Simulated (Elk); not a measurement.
# EuAl2Si2: moments or none, part 2 of 2

Aim: find out whether EuAl2Si2 carries moments when they start parallel, and what they gain.

Elk 11.2.3 (patched build); PBE; all-electron APW+lo, Dirac cores, scalar-relativistic bands.

So far. Step 2 (Order 1, typed as ferro +): After 25 cycles the largest moment stands at 6.76 μB.

## (3) Order 2, typed as no spin polarisation

A run without seeds gives the energy of the state without moments.

elk.in

```
tasks
  0

xctype
  20

epsengy
  1e-05

maxscl
  100

rgkmax
  7.0

nempty
  12

swidth
  0.003

lmaxi
  3

sppath
  './'

avec
  7.90094492706 0.00000000000 0.00000000000
  -3.95047246353 6.84241902069 0.00000000000
  0.00000000000 0.00000000000 13.71752193866

atoms
  3
  'Eu.in'
  1
  0.0000000000 0.0000000000 0.0000000000   0.000000 0.000000 0.000000
  'Al.in'
  2
  0.3333333333 0.6666666667 0.6298000000   0.000000 0.000000 0.000000
  0.6666666667 0.3333333333 0.3702000000   0.000000 0.000000 0.000000
  'Si.in'
  2
  0.3333333333 0.6666666667 0.2617000000   0.000000 0.000000 0.000000
  0.6666666667 0.3333333333 0.7383000000   0.000000 0.000000 0.000000

ngridk
  8 8 4
```

The run is started by

```
$ OMP_NUM_THREADS=2 elk
```

Numbers of over 12 decimals in the logs are rounded to 6 here.

What it wrote:

```text
Warning(gndstate): core states of species 2 leak from the muffin-tin :   0.4648939342E-03
Warning(gndstate): core states of species 3 leak from the muffin-tin :   0.1350500426E-02

--- INFO.OUT ---
┌─────────────────────────┐
│ Elk code version 11.2.3 │
└─────────────────────────┘

All units are atomic (Hartree, Bohr, etc.)

┌─────────────────────────────────────────────────┐
│ Ground-state run starting from atomic densities │
└─────────────────────────────────────────────────┘

Lattice vectors :
   7.900944927       0.000000000       0.000000000
  -3.950472464       6.842419021       0.000000000
   0.000000000       0.000000000       13.71752194

Species : 1 (Eu)
 parameters loaded from : Eu.in
 name : europium
 nuclear charge    :   -63.00000000
 electronic charge :    63.00000000
 atomic mass :    277013.4259
 muffin-tin radius :    2.800000000
 number of radial points in muffin-tin :   1393
 inner part over the whole radius :   0.9899008687E-02
 number on inner part of muffin-tin    :    997
 approximate nuclear radius :   0.9548609764E-04
 number of mesh points to nuclear radius :    510
 atomic positions (lattice), magnetic fields (Cartesian) :
  1 :   0.00000000  0.00000000  0.00000000    0.00000000  0.00000000  0.00000000

Species : 2 (Al)
 parameters loaded from : Al.in
 name : aluminium
 nuclear charge    :   -13.00000000
 electronic charge :    13.00000000
 atomic mass :    49184.33496
 muffin-tin radius :    2.200000000
 number of radial points in muffin-tin :    793
 inner part over the whole radius :   0.9821194981E-02
 number on inner part of muffin-tin    :    552
 approximate nuclear radius :   0.5839653600E-04
 number of mesh points to nuclear radius :    244
 atomic positions (lattice), magnetic fields (Cartesian) :
  1 :   0.33333333 -0.33333333 -0.37020000    0.00000000  0.00000000  0.00000000
  2 :  -0.33333333  0.33333333  0.37020000    0.00000000  0.00000000  0.00000000

Species : 3 (Si)
 parameters loaded from : Si.in
 name : silicon
 nuclear charge    :   -14.00000000
 electronic charge :    14.00000000
 atomic mass :    51196.73458
 muffin-tin radius :    2.200000000
 number of radial points in muffin-tin :    793
 inner part over the whole radius :   0.9899632250E-02
 number on inner part of muffin-tin    :    553
 approximate nuclear radius :   0.5963282101E-04
 number of mesh points to nuclear radius :    246
 atomic positions (lattice), magnetic fields (Cartesian) :
  1 :   0.33333333 -0.33333333  0.26170000    0.00000000  0.00000000  0.00000000
  2 :  -0.33333333  0.33333333 -0.26170000    0.00000000  0.00000000  0.00000000

Total number of atoms per unit cell :    5
Total muffin-tin volume :    270.3612750
 ratio of muffin-tin to unit cell volume :   0.3645693228

Spin treatment :
 spin-unpolarised

Number of Bravais lattice symmetries :   24
Number of crystal symmetries         :   12
Crystal has inversion symmetry
Real symmetric eigensolver will be used

k-point grid :      8     8     4
k-point offset :    0.000000000       0.000000000       0.000000000
k-point set is reduced with full crystal symmetry group
Total number of k-points :       35

Muffin-tin radius times maximum |G+k| :    7.000000000
 using average radius
Maximum |G+k| for APW functions       :    3.017241379
Maximum (1/2)|G+k|²                   :    4.551872771
Maximum |G| for potential and density :    12.00000000
Constant for pseudocharge density :    8
 order of it for each species :   15  15  15
 order of it for pair densities of each species (exact exchange by exxq0 0: 15) :   14   8   8
Radial integration step length :    1

G-vector grid sizes :     32    32    54
Number of G-vectors :    21521

Maximum angular momentum used for
 APW functions            :    8
 outer part of muffin-tin :    6
 inner part of muffin-tin :    3

Number of empty states         :     60
Total number of valence states :     82
Total number of core states    :     74

Third-order local-orbitals added for an l without core states : T
Total number of local-orbitals :     62

Exchange-correlation functional :     20     0     0
 Perdew-Burke-Ernzerhof, Phys. Rev. Lett. 77, 3865 (1996)
 gradient requirement :    1
 generalised gradient approximation (GGA)

Smearing type :    3
 Fermi-Dirac
Smearing width :   0.3000000000E-02
Effective electronic temperature (K) :    947.3250744

Mixing type :    3
 Broyden mixing, J. Phys. A: Math. Gen. 17, L317 (1984)

Kohn-Sham potential initialised from atomic data

┌──────────────────────────────┐
│ Self-consistent loop started │
└──────────────────────────────┘

┌─────────────────┐
│ Loop number : 1 │
└─────────────────┘

Energies :
 Fermi                       :     0.238542
 sum of occupied eigenvalues :     -7262.7342694486
 electron kinetic            :      12760.222022817
 core electron kinetic       :      12551.521884176
 Coulomb                     :     -24348.876209469
 Coulomb potential           :     -19919.417726575
 nuclear-nuclear             :     -961.74993452713
 electron-nuclear            :     -26870.038312838
 Hartree                     :      3482.9120378957
 Madelung                    :     -14389.167346181
 xc potential                :     -103.53856568986
 exchange                    :     -308.69683401070
 correlation                 :     -5.612257
 electron entropic           :    -0.41149303715411E-02
 total energy                :     -11902.967392384

Density of states at Fermi energy :    142.7088524
 (states/Hartree/unit cell)

Estimated indirect band gap :   0.8427551779E-03
 from k-point 22 to k-point 11
Estimated direct band gap   :   0.2756686383E-02
 at k-point 3

Charges :
 core                        :    74.00000000
 valence                     :    43.00000000
 interstitial                :    12.56296068
 muffin-tins (core leakage)
  species : 1 (Eu)
   atom 1                    :    55.50630376     (  0.1935361647E-04)
  species : 2 (Al)
   atom 1                    :    11.58680510     (  0.4845293062E-03)
   atom 2                    :    11.58680510     (  0.4845293062E-03)
  species : 3 (Si)
   atom 1                    :    12.87856268     (  0.1359593939E-02)
   atom 2                    :    12.87856268     (  0.1359593939E-02)
 total in muffin-tins        :    104.4370393
 total calculated charge     :    116.9957968
 total charge                :    117.0000000
 error                       :   0.4203240242E-02

[... earlier loops left out ...]

┌──────────────────┐
│ Loop number : 33 │
└──────────────────┘

Energies :
 Fermi                       :     0.231119
 sum of occupied eigenvalues :     -7261.3745532303
 electron kinetic            :      12868.317786532
 core electron kinetic       :      12549.723017859
 Coulomb                     :     -24464.115613077
 Coulomb potential           :     -19709.847942592
 nuclear-nuclear             :     -961.74993452713
 electron-nuclear            :     -27310.490299122
 Hartree                     :      3808.1246205722
 Madelung                    :     -14609.191641781
 xc potential                :     -419.84439717047
 exchange                    :     -316.49466759115
 correlation                 :     -5.703827
 electron entropic           :    -0.26348625002751E-01
 total energy                :     -11918.022670166

Density of states at Fermi energy :    1020.120490
 (states/Hartree/unit cell)

Estimated indirect band gap :   0.2770925634E-04
 from k-point 17 to k-point 28
Estimated direct band gap   :   0.3613807260E-03
 at k-point 19

Charges :
 core                        :    74.00000000
 valence                     :    43.00000000
 interstitial                :    9.129451106
 muffin-tins (core leakage)
  species : 1 (Eu)
   atom 1                    :    61.03806538     (  0.1635758048E-04)
  species : 2 (Al)
   atom 1                    :    11.17224221     (  0.4648939342E-03)
   atom 2                    :    11.17224221     (  0.4648939342E-03)
  species : 3 (Si)
   atom 1                    :    12.24399955     (  0.1350500426E-02)
   atom 2                    :    12.24399955     (  0.1350500426E-02)
 total in muffin-tins        :    107.8705489
 total calculated charge     :    116.9961758
 total charge                :    117.0000000
 error                       :   0.3824181229E-02

┌──────────────────────────────┐
│ Self-consistent loop stopped │
└──────────────────────────────┘

Warning : core states of species 2 leak from the muffin-tin :   0.4648939342E-03

Warning : core states of species 3 leak from the muffin-tin :   0.1350500426E-02

Wrote STATE.OUT
```

Elapsed: 80 s, on 2 threads of Arm Neoverse V2, shared host; peak memory 0.16 GiB; 2.5 min of CPU time.

Numbers from this step:

```yaml
density_of_states_at_the_fermi_level: 37.49 states/eV/cell
final_state: non-magnetic (no spin polarisation)
```

It lies 6700 meV a seeded atom over the first start.

## (4) The states side by side

These are free energies at a smearing of 0.0816 eV, so its entropy term is in the differences. They are divided by the number of seeded atoms, so that cells of unlike size compare.

Orders:

```tsv
start	final state	typed order kept	energy over the lowest (meV a seeded atom)	largest sphere moment (μB)	net moment (μB a primitive cell)	DOS at the Fermi level (states/eV a primitive cell)	mesh matched	CPU time (s)
ferro +	ferromagnetic	yes	0	6.763	6.884	1.87	yes	875.7
no spin polarisation	non-magnetic	-	6700	0	0	37.49	yes	149.7
```

## (5) Spin–orbit coupling

Orbital moments arise only with spin–orbit coupling, and measured moments hold them.

The run goes on from the saved lowest state, with the moments along the z axis of the cell.

elk.in, as its differences from that of step 3:

```diff
@@ -1,3 +1,4 @@
 tasks
-  0
+  1
+  15
 
@@ -5,2 +6,5 @@
   20
+
+reducebf
+  0.6
 
@@ -24,2 +28,11 @@
 
+spinpol
+  .true.
+
+spinorb
+  .true.
+
+cmagz
+  .true.
+
 sppath
@@ -36,3 +49,3 @@
   1
-  0.0000000000 0.0000000000 0.0000000000   0.000000 0.000000 0.000000
+  0.0000000000 0.0000000000 0.0000000000   0.000000 0.000000 -0.000500
   'Al.in'
```

The run is started by

```
$ OMP_NUM_THREADS=2 elk
```

What it wrote:

```text
Warning(gndstate): core states of species 2 leak from the muffin-tin :   0.4651923096E-03
Warning(gndstate): core states of species 3 leak from the muffin-tin :   0.1354202936E-02
Warning(chksvso): spin-orbit splittings by the second variation are low [figures from our tests cut]: local-orbitals by j (lorbdm 7 and 8, zora) mend levels alone

--- INFO.OUT ---
┌─────────────────────────┐
│ Elk code version 11.2.3 │
└─────────────────────────┘

All units are atomic (Hartree, Bohr, etc.)

┌──────────────────────────────────────────┐
│ Ground-state run resuming from STATE.OUT │
└──────────────────────────────────────────┘

Lattice vectors :
   7.900944927       0.000000000       0.000000000
  -3.950472464       6.842419021       0.000000000
   0.000000000       0.000000000       13.71752194

Species : 1 (Eu)
 parameters loaded from : Eu.in
 name : europium
 nuclear charge    :   -63.00000000
 electronic charge :    63.00000000
 atomic mass :    277013.4259
 muffin-tin radius :    2.800000000
 number of radial points in muffin-tin :   1393
 inner part over the whole radius :   0.9899008687E-02
 number on inner part of muffin-tin    :    997
 approximate nuclear radius :   0.9548609764E-04
 number of mesh points to nuclear radius :    510
 atomic positions (lattice), magnetic fields (Cartesian) :
  1 :   0.00000000  0.00000000  0.00000000    0.00000000  0.00000000  0.00000000

Species : 2 (Al)
 parameters loaded from : Al.in
 name : aluminium
 nuclear charge    :   -13.00000000
 electronic charge :    13.00000000
 atomic mass :    49184.33496
 muffin-tin radius :    2.200000000
 number of radial points in muffin-tin :    793
 inner part over the whole radius :   0.9821194981E-02
 number on inner part of muffin-tin    :    552
 approximate nuclear radius :   0.5839653600E-04
 number of mesh points to nuclear radius :    244
 atomic positions (lattice), magnetic fields (Cartesian) :
  1 :   0.33333333 -0.33333333 -0.37020000    0.00000000  0.00000000  0.00000000
  2 :  -0.33333333  0.33333333  0.37020000    0.00000000  0.00000000  0.00000000

Species : 3 (Si)
 parameters loaded from : Si.in
 name : silicon
 nuclear charge    :   -14.00000000
 electronic charge :    14.00000000
 atomic mass :    51196.73458
 muffin-tin radius :    2.200000000
 number of radial points in muffin-tin :    793
 inner part over the whole radius :   0.9899632250E-02
 number on inner part of muffin-tin    :    553
 approximate nuclear radius :   0.5963282101E-04
 number of mesh points to nuclear radius :    246
 atomic positions (lattice), magnetic fields (Cartesian) :
  1 :   0.33333333 -0.33333333  0.26170000    0.00000000  0.00000000  0.00000000
  2 :  -0.33333333  0.33333333 -0.26170000    0.00000000  0.00000000  0.00000000

Total number of atoms per unit cell :    5
Total muffin-tin volume :    270.3612750
 ratio of muffin-tin to unit cell volume :   0.3645693228

Spin treatment :
 spin-polarised
 spin-orbit coupling
 global magnetic field (Cartesian) :    0.000000000       0.000000000       0.000000000
 collinear magnetisation in z-direction

Number of Bravais lattice symmetries :   24
Number of crystal symmetries         :    6
Crystal has inversion symmetry
Real symmetric eigensolver will be used

k-point grid :      8     8     4
k-point offset :    0.000000000       0.000000000       0.000000000
k-point set is reduced with full crystal symmetry group
Total number of k-points :       46

Muffin-tin radius times maximum |G+k| :    7.000000000
 using average radius
Maximum |G+k| for APW functions       :    3.017241379
Maximum (1/2)|G+k|²                   :    4.551872771
Maximum |G| for potential and density :    12.00000000
Constant for pseudocharge density :    8
 order of it for each species :   15  15  15
 order of it for pair densities of each species (exact exchange by exxq0 0: 15) :   14   8   8
Radial integration step length :    1

G-vector grid sizes :     32    32    54
Number of G-vectors :    21521

Maximum angular momentum used for
 APW functions            :    8
 outer part of muffin-tin :    6
 inner part of muffin-tin :    3

Number of empty states         :     60
Total number of valence states :    164
Total number of core states    :     74

Third-order local-orbitals added for an l without core states : T
Total number of local-orbitals :     62

Exchange-correlation functional :     20     0     0
 Perdew-Burke-Ernzerhof, Phys. Rev. Lett. 77, 3865 (1996)
 gradient requirement :    1
 generalised gradient approximation (GGA)

Smearing type :    3
 Fermi-Dirac
Smearing width :   0.3000000000E-02
Effective electronic temperature (K) :    947.3250744

Mixing type :    3
 Broyden mixing, J. Phys. A: Math. Gen. 17, L317 (1984)

Potential read in from STATE.OUT

┌──────────────────────────────┐
│ Self-consistent loop started │
└──────────────────────────────┘

[... earlier loops left out ...]

┌──────────────────┐
│ Loop number : 16 │
└──────────────────┘

Energies :
 Fermi                       :     0.226800
 sum of occupied eigenvalues :     -7257.6089177241
 electron kinetic            :      12868.575205916
 core electron kinetic       :      12548.841927922
 Coulomb                     :     -24464.254598352
 Coulomb potential           :     -19705.802940330
 nuclear-nuclear             :     -961.74993452713
 electron-nuclear            :     -27314.798969037
 Hartree                     :      3812.2943052120
 Madelung                    :     -14611.353128187
 xc potential                :     -419.80367973975
 xc effective B-field        :    -0.577504
 external B-field            :      0.000000
 exchange                    :     -316.92118793210
 correlation                 :     -5.677537
 electron entropic           :    -0.19961994722240E-02
 total energy                :     -11918.280113962
 (external B-field energy excluded from total)

Density of states at Fermi energy :    56.63040102
 (states/Hartree/unit cell)

Estimated indirect band gap :   0.1094654215E-02
 from k-point 13 to k-point 1
Estimated direct band gap   :   0.4573700780E-02
 at k-point 13

Charges :
 core                        :    74.00000000
 valence                     :    43.00000000
 interstitial                :    9.021880866
 muffin-tins (core leakage)
  species : 1 (Eu)
   atom 1                    :    61.11930581     (  0.1777170117E-04)
  species : 2 (Al)
   atom 1                    :    11.17521639     (  0.4651923096E-03)
   atom 2                    :    11.17521639     (  0.4651923096E-03)
  species : 3 (Si)
   atom 1                    :    12.25419027     (  0.1354202936E-02)
   atom 2                    :    12.25419027     (  0.1354202936E-02)
 total in muffin-tins        :    107.9781191
 total calculated charge     :    116.9961619
 total charge                :    117.0000000
 error                       :   0.3838053722E-02

Moments :
 interstitial                :   0.1926561540
 muffin-tins
  species : 1 (Eu)
   atom 1                    :    6.713892778
  species : 2 (Al)
   atom 1                    :  -0.6994217829E-02
   atom 2                    :  -0.6994217829E-02
  species : 3 (Si)
   atom 1                    :  -0.3135479857E-01
   atom 2                    :  -0.3135479857E-01
 total in muffin-tins        :    6.637194745
 total moment                :    6.829850899

┌──────────────────────────────┐
│ Self-consistent loop stopped │
└──────────────────────────────┘

Warning : core states of species 2 leak from the muffin-tin :   0.4651923096E-03

Warning : core states of species 3 leak from the muffin-tin :   0.1354202936E-02

Wrote STATE.OUT
```

Wall time 8.8 min (2 threads); peak memory 0.32 GiB.

Spin moment in the muffin-tin sphere by atom:

```tsv
atom	spin moment in the muffin-tin sphere (μB)
Eu1	6.71
Al2	-0.01
Al3	-0.01
Si4	-0.03
Si5	-0.03
```

Read from the output:

```
density of states at the Fermi level : 2.081 states/eV/cell
moment between the spheres           : 0.1927 μB
magnetization                        : 6.830 μB
final state                          : ferromagnetic
```

Orbital moment <L> in the sphere by atom:

```tsv
atom	x (μB)	y (μB)	z (μB)	size
Eu1	0.000	0.000	-0.316	0.316
Al2	0.000	0.000	0.000	0.000
Al3	0.000	0.000	0.000	0.000
Si4	0.000	0.000	0.001	0.001
Si5	0.000	0.000	0.001	0.001
```

## (6) Summary of results

- lower run: with moments
- largest site moment: 6.76 μB
- energy gained by spin polarisation: 6700 meV a seeded atom
- with spin–orbit coupling: largest spin moment and its orbital moment: 6.71 and -0.316 μB

What this shows: The crystal holds moments, up to 6.76 μB, and gains 6700 meV a seeded atom by them. The shell is near half filling, so the orbital moment is small beside the spin. A half-filled f shell should have none: without a U, f states near the Fermi level give this artefact. No antiferromagnetic order was tried, so the session says nothing on how the moments order. The f shell is half filled, so the spin-only picture is fair. Without a U the functional spreads the 4f electrons too much, so the state and its energies are unreliable.

[Logs and program files are shortened in this print: banners, set-up blocks, solver, clock and traceback lines can be left out without a mark of their own.]

[Logs are printed without paths, hosts, clocks, repeated set-up lines and the standing remarks that a program may print on its own settings, such as how far it seeks lower states.]

[Hosts, paths, dates, database ids (printed as entryN), source tags and the programs' standing remarks are cut or masked in the printed files.]

[Where a cell is said to come from a database of computed structures, the database is the Materials Project.]
